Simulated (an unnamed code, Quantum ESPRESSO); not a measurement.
# MnPd (P4/mmm): electron–phonon coupling with Quantum ESPRESSO, part 2 of 4

Each step names its level of theory.

So far. Step 2 (Relaxing tightly for phonons): The largest force is now zero by symmetry and the largest stress component 0.0025 GPa. Step 3 (Ground state with pw.x): With these potentials, mesh and smearing the cell is at 0.51 GPa. The relaxed cell has a = 2.889, c = 3.441 Å (conventional setting).

## (4) Phonons and couplings with ph.x: Fermi–Dirac smearing of 0.1 eV

Level of this step: DFT PBEsol, scalar-relativistic, plane waves, GBRV ultrasoft pseudopotentials (Quantum ESPRESSO).

ph.x gives each mode's frequency and linewidth; λ of a mode follows from Gaussian double-delta sums over the k mesh, here at four widths.

The input, ph.in:

```
phonons and couplings
&INPUTPH
  prefix          = 'x'
  outdir          = './tmp'
  tr2_ph          = 1.0d-15
  fildyn          = 'x.dyn'
  fildvscf        = 'dvscf'
  ldisp           = .true.
  nq1             = 2
  nq2             = 2
  nq3             = 2
  electron_phonon = 'simple'
  el_ph_ngauss    = 0
  el_ph_sigma     = 0.00734986
  el_ph_nsigma    = 4
  alpha_mix(1)    = 0.5
  amass(1)        = 54.938
  amass(2)        = 106.42
/
```

On the command line:

```
OMP_NUM_THREADS=1 mpirun -n 4 ph.x -nk 4 -in ph.in > ph.x.log
```

What it wrote:

```text
[banner, memory and clock lines left out]
Program PHONON v.7.5

     ./tmp/x.save/

     IMPORTANT: XC functional enforced from input :
     Exchange-correlation= PBESOL
                           (   1   4  10   8   0   0   0)
     Any further DFT definition will be discarded
     Please, verify this is what you really want

     G-vector sticks info

     Check: negative core charge=   -0.000023

     negative rho (up, down):  3.915E-02 3.863E-02
     Reading collected, re-writing distributed wavefunctions in ./tmp/

     Dynamical matrices for ( 2, 2, 2)  uniform grid of q-points
     (   6 q-points):
       N         xq(1)         xq(2)         xq(3)
       1   0.000000000   0.000000000   0.000000000
       2   0.000000000   0.000000000  -0.419896705
       3   0.000000000  -0.500000000   0.000000000
       4   0.000000000  -0.500000000  -0.419896705
       5  -0.500000000  -0.500000000   0.000000000
       6  -0.500000000  -0.500000000  -0.419896705

     Number and degeneracy of irreps per q-point
       N         xq(1)         xq(2)         xq(3)   N irreps
       1   0.000000000   0.000000000   0.000000000       4
        1   1   2   2
       2   0.000000000   0.000000000  -0.419896705       4
        1   2   1   2
       3   0.000000000  -0.500000000   0.000000000       6
     No degeneracy
       4   0.000000000  -0.500000000  -0.419896705       6
     No degeneracy
       5  -0.500000000  -0.500000000   0.000000000       4
        1   1   2   2
       6  -0.500000000  -0.500000000  -0.419896705       4
        1   2   1   2

     Saving dvscf to file. Distribute only q points, not irreducible representations.

     Calculation of q =    0.0000000   0.0000000   0.0000000

     phonons and couplings

     bravais-lattice index     =            6
     lattice parameter (alat)  =       5.4601  a.u.
     unit-cell volume          =     193.8376 (a.u.)^3
     number of atoms/cell      =            2
     number of atomic types    =            2
     kinetic-energy cut-off    =      52.0000  Ry
     charge density cut-off    =     416.0000  Ry
     convergence threshold     =      1.0E-15
     beta                      =       0.5000
     number of iterations used =            4
     Exchange-correlation= PBESOL
                           (   1   4  10   8   0   0   0)

     celldm(1)=    5.46014  celldm(2)=    0.00000  celldm(3)=    1.19077
     celldm(4)=    0.00000  celldm(5)=    0.00000  celldm(6)=    0.00000

     crystal axes: (cart. coord. in units of alat)
               a(1) = (  1.0000  0.0000  0.0000 )
               a(2) = (  0.0000  1.0000  0.0000 )
               a(3) = (  0.0000  0.0000  1.1908 )

     reciprocal axes: (cart. coord. in units 2 pi/alat)
               b(1) = (  1.0000  0.0000  0.0000 )
               b(2) = (  0.0000  1.0000  0.0000 )
               b(3) = (  0.0000  0.0000  0.8398 )

     Atoms inside the unit cell:

     Cartesian axes

     site n.  atom      mass           positions (alat units)
        1  Mn     54.9380   tau(    1) = (    0.00000    0.00000    0.00000  )
        2  Pd    106.4200   tau(    2) = (    0.50000    0.50000    0.59538  )

     Computing dynamical matrix for
                    q = (   0.0000000   0.0000000   0.0000000 )

     17 Sym.Ops. (with q -> -q+G )

     G cutoff =  314.1525  (  27759 G-vectors)     FFT grid: ( 36, 36, 45)
     G cutoff =  157.0763  (   9837 G-vectors)  smooth grid: ( 25, 25, 30)

     number of k points=   120  Fermi-Dirac smearing, width (Ry)=  0.0073

     PseudoPot. # 1 for Mn read from file:
     ./pseudo/Mn.upf
     Pseudo is Ultrasoft + core correction, Zval = 15.0
     Using radial grid of  859 points,  6 beta functions with:
                l(1) =   0
                l(2) =   0
                l(3) =   1
                l(4) =   1
                l(5) =   2
                l(6) =   2
     Q(r) pseudized with  8 coefficients,  rinner =    0.950   0.950   0.950
                                                       0.950   0.950

     PseudoPot. # 2 for Pd read from file:
     ./pseudo/Pd.upf
     Pseudo is Ultrasoft + core correction, Zval = 16.0
     Using radial grid of  887 points,  6 beta functions with:
                l(1) =   0
                l(2) =   0
                l(3) =   1
                l(4) =   1
                l(5) =   2
                l(6) =   2
     Q(r) pseudized with  8 coefficients,  rinner =    1.130   1.130   1.130
                                                       1.130   1.130

     Mode symmetry, D_4h(4/mmm) point group:

     Atomic displacements:
     There are    4 irreducible representations

     Representation     1      1 modes -  To be done

     Representation     2      1 modes -  To be done

     Representation     3      2 modes -  To be done

     Representation     4      2 modes -  To be done

     Alpha used in Ewald sum =   2.8000

     negative rho (up, down):  3.915E-02 3.863E-02

     Representation #   1 mode #   1

     Self-consistent Calculation

     Pert. #  1: Fermi energy shift (Ry) =     0.0000E+00     0.0000E+00

      thresh= 1.000E-02 alpha_mix =  0.500 |ddv_scf|^2 =  5.556E-05

     Pert. #  1: Fermi energy shift (Ry) =     0.0000E+00     0.0000E+00

      thresh= 7.454E-04 alpha_mix =  0.500 |ddv_scf|^2 =  1.508E-06

     Pert. #  1: Fermi energy shift (Ry) =     0.0000E+00     0.0000E+00

      thresh= 1.228E-04 alpha_mix =  0.500 |ddv_scf|^2 =  7.952E-08

     Pert. #  1: Fermi energy shift (Ry) =     0.0000E+00     0.0000E+00

      thresh= 2.820E-05 alpha_mix =  0.500 |ddv_scf|^2 =  1.653E-09

     Pert. #  1: Fermi energy shift (Ry) =     0.0000E+00     0.0000E+00

      thresh= 4.066E-06 alpha_mix =  0.500 |ddv_scf|^2 =  2.007E-11

     Pert. #  1: Fermi energy shift (Ry) =     0.0000E+00     0.0000E+00

      thresh= 4.480E-07 alpha_mix =  0.500 |ddv_scf|^2 =  7.204E-13

     Pert. #  1: Fermi energy shift (Ry) =     0.0000E+00     0.0000E+00

      thresh= 8.488E-08 alpha_mix =  0.500 |ddv_scf|^2 =  5.384E-14

     Pert. #  1: Fermi energy shift (Ry) =     0.0000E+00     0.0000E+00

      thresh= 2.320E-08 alpha_mix =  0.500 |ddv_scf|^2 =  1.042E-15

     Pert. #  1: Fermi energy shift (Ry) =     0.0000E+00     0.0000E+00

      thresh= 3.228E-09 alpha_mix =  0.500 |ddv_scf|^2 =  4.103E-17

     End of self-consistent calculation

     Convergence has been achieved

     Representation #   2 mode #   2

     Self-consistent Calculation

     Pert. #  1: Fermi energy shift (Ry) =     0.0000E+00     0.0000E+00

      thresh= 1.000E-02 alpha_mix =  0.500 |ddv_scf|^2 =  5.111E-05

     Pert. #  1: Fermi energy shift (Ry) =     0.0000E+00     0.0000E+00

[...]
Q(r) pseudized with  8 coefficients,  rinner =    1.130   1.130   1.130
                                                       1.130   1.130

     atomic species   valence    mass     pseudopotential
     Mn               15.00    54.93800     Mn( 1.00)
     Pd               16.00   106.42000     Pd( 1.00)

     Starting magnetic structure
     atomic species   magnetization
     Mn              0.280
     Pd              0.026

     16 Sym. Ops., with inversion, found

   Cartesian axes

     site n.     atom                  positions (alat units)
         1        Mn     tau(   1) = (   0.0000000   0.0000000   0.0000000  )
         2        Pd     tau(   2) = (   0.5000000   0.5000000   0.5953845  )

     number of k points=   120  Fermi-Dirac smearing, width (Ry)=  0.0073

     Number of k-points >= 100: set verbosity='high' to print them.

     Dense  grid:    27759 G-vectors     FFT dimensions: (  36,  36,  45)

     Smooth grid:     9837 G-vectors     FFT dimensions: (  25,  25,  30)

     Check: negative core charge=   -0.000023

     The potential is recalculated from file :
     ./tmp/_ph0/x.q_6/x.save/charge-density

     negative rho (up, down):  3.915E-02 3.863E-02
     Starting wfcs are   25 atomic +    1 random wfcs

     Band Structure Calculation
     Davidson diagonalization with overlap

     ethr =  3.23E-11,  avg # of iterations = 16.4

     End of band structure calculation

     Number of k-points >= 100: set verbosity='high' to print the bands.

     the Fermi energy is    17.4863 ev

     Writing config to output data dir ./tmp/_ph0/x.q_6/x.save/ :
     XML data file

     phonons and couplings

     bravais-lattice index     =            6
     lattice parameter (alat)  =       5.4601  a.u.
     unit-cell volume          =     193.8376 (a.u.)^3
     number of atoms/cell      =            2
     number of atomic types    =            2
     kinetic-energy cut-off    =      52.0000  Ry
     charge density cut-off    =     416.0000  Ry
     convergence threshold     =      1.0E-15
     beta                      =       0.5000
     number of iterations used =            4
     Exchange-correlation= PBESOL
                           (   1   4  10   8   0   0   0)

     celldm(1)=    5.46014  celldm(2)=    0.00000  celldm(3)=    1.19077
     celldm(4)=    0.00000  celldm(5)=    0.00000  celldm(6)=    0.00000

     crystal axes: (cart. coord. in units of alat)
               a(1) = (  1.0000  0.0000  0.0000 )
               a(2) = (  0.0000  1.0000  0.0000 )
               a(3) = (  0.0000  0.0000  1.1908 )

     reciprocal axes: (cart. coord. in units 2 pi/alat)
               b(1) = (  1.0000  0.0000  0.0000 )
               b(2) = (  0.0000  1.0000  0.0000 )
               b(3) = (  0.0000  0.0000  0.8398 )

     Atoms inside the unit cell:

     Cartesian axes

     site n.  atom      mass           positions (alat units)
        1  Mn     54.9380   tau(    1) = (    0.00000    0.00000    0.00000  )
        2  Pd    106.4200   tau(    2) = (    0.50000    0.50000    0.59538  )

     Computing dynamical matrix for
                    q = (  -0.5000000  -0.5000000  -0.4198967 )

     17 Sym.Ops. (with q -> -q+G )

     G cutoff =  314.1525  (  27759 G-vectors)     FFT grid: ( 36, 36, 45)
     G cutoff =  157.0763  (   9837 G-vectors)  smooth grid: ( 25, 25, 30)

     number of k points=   240  Fermi-Dirac smearing, width (Ry)=  0.0073

     PseudoPot. # 1 for Mn read from file:
     ./pseudo/Mn.upf
     Pseudo is Ultrasoft + core correction, Zval = 15.0
     Using radial grid of  859 points,  6 beta functions with:
[...]
l(5) =   2
                l(6) =   2
     Q(r) pseudized with  8 coefficients,  rinner =    0.950   0.950   0.950
                                                       0.950   0.950

     PseudoPot. # 2 for Pd read from file:
     ./pseudo/Pd.upf
     Pseudo is Ultrasoft + core correction, Zval = 16.0
     Using radial grid of  887 points,  6 beta functions with:
                l(1) =   0
                l(2) =   0
                l(3) =   1
                l(4) =   1
                l(5) =   2
                l(6) =   2
     Q(r) pseudized with  8 coefficients,  rinner =    1.130   1.130   1.130
                                                       1.130   1.130

     Mode symmetry, D_4h(4/mmm) point group:

     Atomic displacements:
     There are    4 irreducible representations

     Representation     1      1 modes -  To be done

     Representation     2      2 modes -  To be done

     Representation     3      1 modes -  To be done

     Representation     4      2 modes -  To be done

     Alpha used in Ewald sum =   2.8000

     negative rho (up, down):  3.915E-02 3.863E-02

     Representation #   1 mode #   1

     Self-consistent Calculation

[...]
End of self-consistent calculation

     Convergence has been achieved

     Representation #   2 modes #   2   3

     Self-consistent Calculation

[...]
End of self-consistent calculation

     Convergence has been achieved

     Representation #   3 mode #   4

     Self-consistent Calculation

[...]
End of self-consistent calculation

     Convergence has been achieved

     Representation #   4 modes #   5   6

     Self-consistent Calculation

      thresh= 1.000E-02 alpha_mix =  0.500 |ddv_scf|^2 =  1.880E-05

      thresh= 4.336E-04 alpha_mix =  0.500 |ddv_scf|^2 =  2.353E-07

      thresh= 4.851E-05 alpha_mix =  0.500 |ddv_scf|^2 =  1.573E-08

      thresh= 1.254E-05 alpha_mix =  0.500 |ddv_scf|^2 =  2.691E-10

      thresh= 1.640E-06 alpha_mix =  0.500 |ddv_scf|^2 =  3.184E-12

      thresh= 1.784E-07 alpha_mix =  0.500 |ddv_scf|^2 =  3.125E-13

      thresh= 5.590E-08 alpha_mix =  0.500 |ddv_scf|^2 =  2.393E-14

      thresh= 1.547E-08 alpha_mix =  0.500 |ddv_scf|^2 =  6.640E-16

     End of self-consistent calculation

     Convergence has been achieved

     Number of q in the star =    1
     List of q in the star:
          1  -0.500000000  -0.500000000  -0.419896705

     Diagonalizing the dynamical matrix

     q = (   -0.500000000  -0.500000000  -0.419896705 )

 **************************************************************************
     freq (    1) =       3.717725 [THz] =     124.009952 [cm-1]
     freq (    2) =       5.285355 [THz] =     176.300456 [cm-1]
     freq (    3) =       5.285355 [THz] =     176.300456 [cm-1]
     freq (    4) =       5.515415 [THz] =     183.974437 [cm-1]
     freq (    5) =       7.017704 [THz] =     234.085402 [cm-1]
     freq (    6) =       7.017704 [THz] =     234.085402 [cm-1]
 **************************************************************************

     Mode symmetry, D_4h(4/mmm) point group:

     freq (   1-   1) =        124.0  [cm-1]   --> B_2g X_3  M_3
     freq (   2-   3) =        176.3  [cm-1]   --> E_g  X_5  M_5
     freq (   4-   4) =        184.0  [cm-1]   --> A_2u X_4' M_4'
     freq (   5-   6) =        234.1  [cm-1]   --> E_u  X_5' M_5'

     Gaussian Broadening:   0.007 Ry, ngauss=   0
     DOS =  9.088566 states/spin/Ry/Unit Cell at Ef= 17.509504 eV
     double delta at Ef =191.411189
[...]
Gaussian Broadening:   0.015 Ry, ngauss=   0
     DOS =  8.405653 states/spin/Ry/Unit Cell at Ef= 17.494313 eV
     double delta at Ef =176.091307
[...]
Gaussian Broadening:   0.022 Ry, ngauss=   0
     DOS =  7.878161 states/spin/Ry/Unit Cell at Ef= 17.476093 eV
     double delta at Ef =169.096713
[...]
lambda(    5)=  0.0263   gamma=    9.74 GHz
     lambda(    6)=  0.0263   gamma=    9.74 GHz

     Gaussian Broadening:   0.029 Ry, ngauss=   0
     DOS =  7.850564 states/spin/Ry/Unit Cell at Ef= 17.458668 eV
     double delta at Ef =172.201960
     lambda(    1)=  0.1116   gamma=   11.57 GHz
     lambda(    2)=  0.0229   gamma=    4.80 GHz
     lambda(    3)=  0.0229   gamma=    4.80 GHz
     lambda(    4)=  0.0759   gamma=   17.32 GHz
     lambda(    5)=  0.0254   gamma=    9.37 GHz
     lambda(    6)=  0.0254   gamma=    9.37 GHz
```

Numbers from this step:

| Item | Value |
| --- | --- |
| highest frequency, solved or plainly interpolated | 255.7 cm⁻¹ |
| omega log against width | 18.96, 9.997, 7.571, 6.927 meV, at widths 0.1 to 0.4 eV |

As ph.x prints them, no sum rule imposed; at the zone centre the sum is no linewidth. Double-delta sums:

| q1 | q2 | q3 | star | mode | omega (meV) | lambda_q, sigma 0.1 eV | lambda_q, sigma 0.2 eV | lambda_q, sigma 0.3 eV | lambda_q, sigma 0.4 eV | half width at sigma 0.2 (meV) |
| --- | --- | --- | --- | --- | --- | --- | --- | --- | --- | --- |
| 0 | 0 | 0 | 1 | 1 | 1.015 | 0 | 0 | 0 | 0 | 0 |
| 0 | 0 | 0 | 1 | 2 | 1.376 | 0 | 0 | 0 | 0 | 1.24e-4 |
| 0 | 0 | 0 | 1 | 3 | 1.376 | 0 | 0 | 0 | 0 | 1.24e-4 |
| 0 | 0 | 0 | 1 | 4 | 23.69 | 0.025 | 0.0363 | 0.0361 | 0.035 | 0.0395 |
| 0 | 0 | 0 | 1 | 5 | 23.69 | 0.025 | 0.0363 | 0.0361 | 0.035 | 0.0395 |
| 0 | 0 | 0 | 1 | 6 | 28.14 | 0.0031 | 0.0101 | 0.0119 | 0.0122 | 0.01559 |
| 0 | 0 | 0.5 | 1 | 1 | 13.37 | 0.117 | 0.0715 | 0.0539 | 0.0507 | 0.02481 |
| 0 | 0 | 0.5 | 1 | 2 | 13.37 | 0.117 | 0.0715 | 0.0539 | 0.0507 | 0.02481 |
| 0 | 0 | 0.5 | 1 | 3 | 16.38 | 0.0013 | 0.014 | 0.0202 | 0.0271 | 0.00732 |
| 0 | 0 | 0.5 | 1 | 4 | 20.54 | 0.0916 | 0.0598 | 0.0425 | 0.0344 | 0.04897 |
| 0 | 0 | 0.5 | 1 | 5 | 20.54 | 0.0916 | 0.0598 | 0.0425 | 0.0344 | 0.04897 |
| 0 | 0 | 0.5 | 1 | 6 | 29.1 | 0.0093 | 0.0184 | 0.0347 | 0.0465 | 0.03023 |
| 0 | 0.5 | 0 | 2 | 1 | 15.05 | 0.0841 | 0.0789 | 0.0605 | 0.0528 | 0.0347 |
| 0 | 0.5 | 0 | 2 | 2 | 16.2 | 0.1432 | 0.2061 | 0.173 | 0.1359 | 0.105 |
| 0 | 0.5 | 0 | 2 | 3 | 19.48 | 0.0608 | 0.0467 | 0.0375 | 0.0389 | 0.03441 |
| 0 | 0.5 | 0 | 2 | 4 | 22.44 | 0.0381 | 0.0431 | 0.0331 | 0.0255 | 0.0421 |
| 0 | 0.5 | 0 | 2 | 5 | 23.94 | 0.0809 | 0.0479 | 0.0352 | 0.0274 | 0.05331 |
| 0 | 0.5 | 0 | 2 | 6 | 30.64 | 0.3586 | 0.2778 | 0.1921 | 0.1323 | 0.5063 |
| 0 | 0.5 | 0.5 | 2 | 1 | 4.112 | 0.0535 | 1.009 | 1.676 | 1.855 | 0.03313 |
| 0 | 0.5 | 0.5 | 2 | 2 | 11.38 | 0.2158 | 0.0768 | 0.0463 | 0.0409 | 0.01931 |
| 0 | 0.5 | 0.5 | 2 | 3 | 14.45 | 4.00e-4 | 0.0137 | 0.03 | 0.043 | 0.005542 |
| 0 | 0.5 | 0.5 | 2 | 4 | 19.11 | 0.0085 | 0.0063 | 0.0139 | 0.0215 | 0.004508 |
| 0 | 0.5 | 0.5 | 2 | 5 | 29.12 | 0.1101 | 0.0388 | 0.028 | 0.0255 | 0.06381 |
| 0 | 0.5 | 0.5 | 2 | 6 | 31.7 | 1.00e-4 | 0.0022 | 0.0051 | 0.0075 | 0.004218 |
| 0.5 | 0.5 | 0 | 1 | 1 | 15.83 | 0.2034 | 0.2389 | 0.212 | 0.1713 | 0.1162 |
| 0.5 | 0.5 | 0 | 1 | 2 | 18.65 | 0.0211 | 0.0262 | 0.0195 | 0.0151 | 0.01766 |
| 0.5 | 0.5 | 0 | 1 | 3 | 18.65 | 0.0211 | 0.0262 | 0.0195 | 0.0151 | 0.01766 |
| 0.5 | 0.5 | 0 | 1 | 4 | 21.95 | 0.0124 | 0.0125 | 0.0113 | 0.016 | 0.01175 |
| 0.5 | 0.5 | 0 | 1 | 5 | 30.85 | 0.0108 | 0.0129 | 0.0143 | 0.0167 | 0.02382 |
| 0.5 | 0.5 | 0 | 1 | 6 | 30.85 | 0.0108 | 0.0129 | 0.0143 | 0.0167 | 0.02382 |
| 0.5 | 0.5 | 0.5 | 1 | 1 | 15.38 | 0.0039 | 0.0475 | 0.0887 | 0.1116 | 0.02179 |
| 0.5 | 0.5 | 0.5 | 1 | 2 | 21.86 | 0.0087 | 0.0204 | 0.0224 | 0.0229 | 0.0189 |
| 0.5 | 0.5 | 0.5 | 1 | 3 | 21.86 | 0.0087 | 0.0204 | 0.0224 | 0.0229 | 0.0189 |
| 0.5 | 0.5 | 0.5 | 1 | 4 | 22.81 | 0.2116 | 0.143 | 0.1025 | 0.0759 | 0.1444 |
| 0.5 | 0.5 | 0.5 | 1 | 5 | 29.02 | 0.0268 | 0.0274 | 0.0263 | 0.0254 | 0.04483 |
| 0.5 | 0.5 | 0.5 | 1 | 6 | 29.02 | 0.0268 | 0.0274 | 0.0263 | 0.0254 | 0.04483 |

Mean over the q mesh without its centre; few wavevectors enter, so none of the widths can be taken as converged. The coupling constant λ, lambda by Gaussian width:

```
Gaussian width (eV)  coupling constant λ, lambda
              0.100                        0.472
              0.200                        0.658
              0.300                        0.784
              0.400                        0.799
```

λ runs from 0.472 at 0.1 eV to 0.799 at 0.4 eV.

(Part 2 of 4 ends here.)

[Logs are printed without paths, hosts, clocks, repeated set-up lines and the standing remarks that a program may print on its own settings, such as how far it seeks lower states.]

[Hosts, paths, dates, database ids (printed as entryN), source tags and the programs' standing remarks are cut or masked in the printed files.]
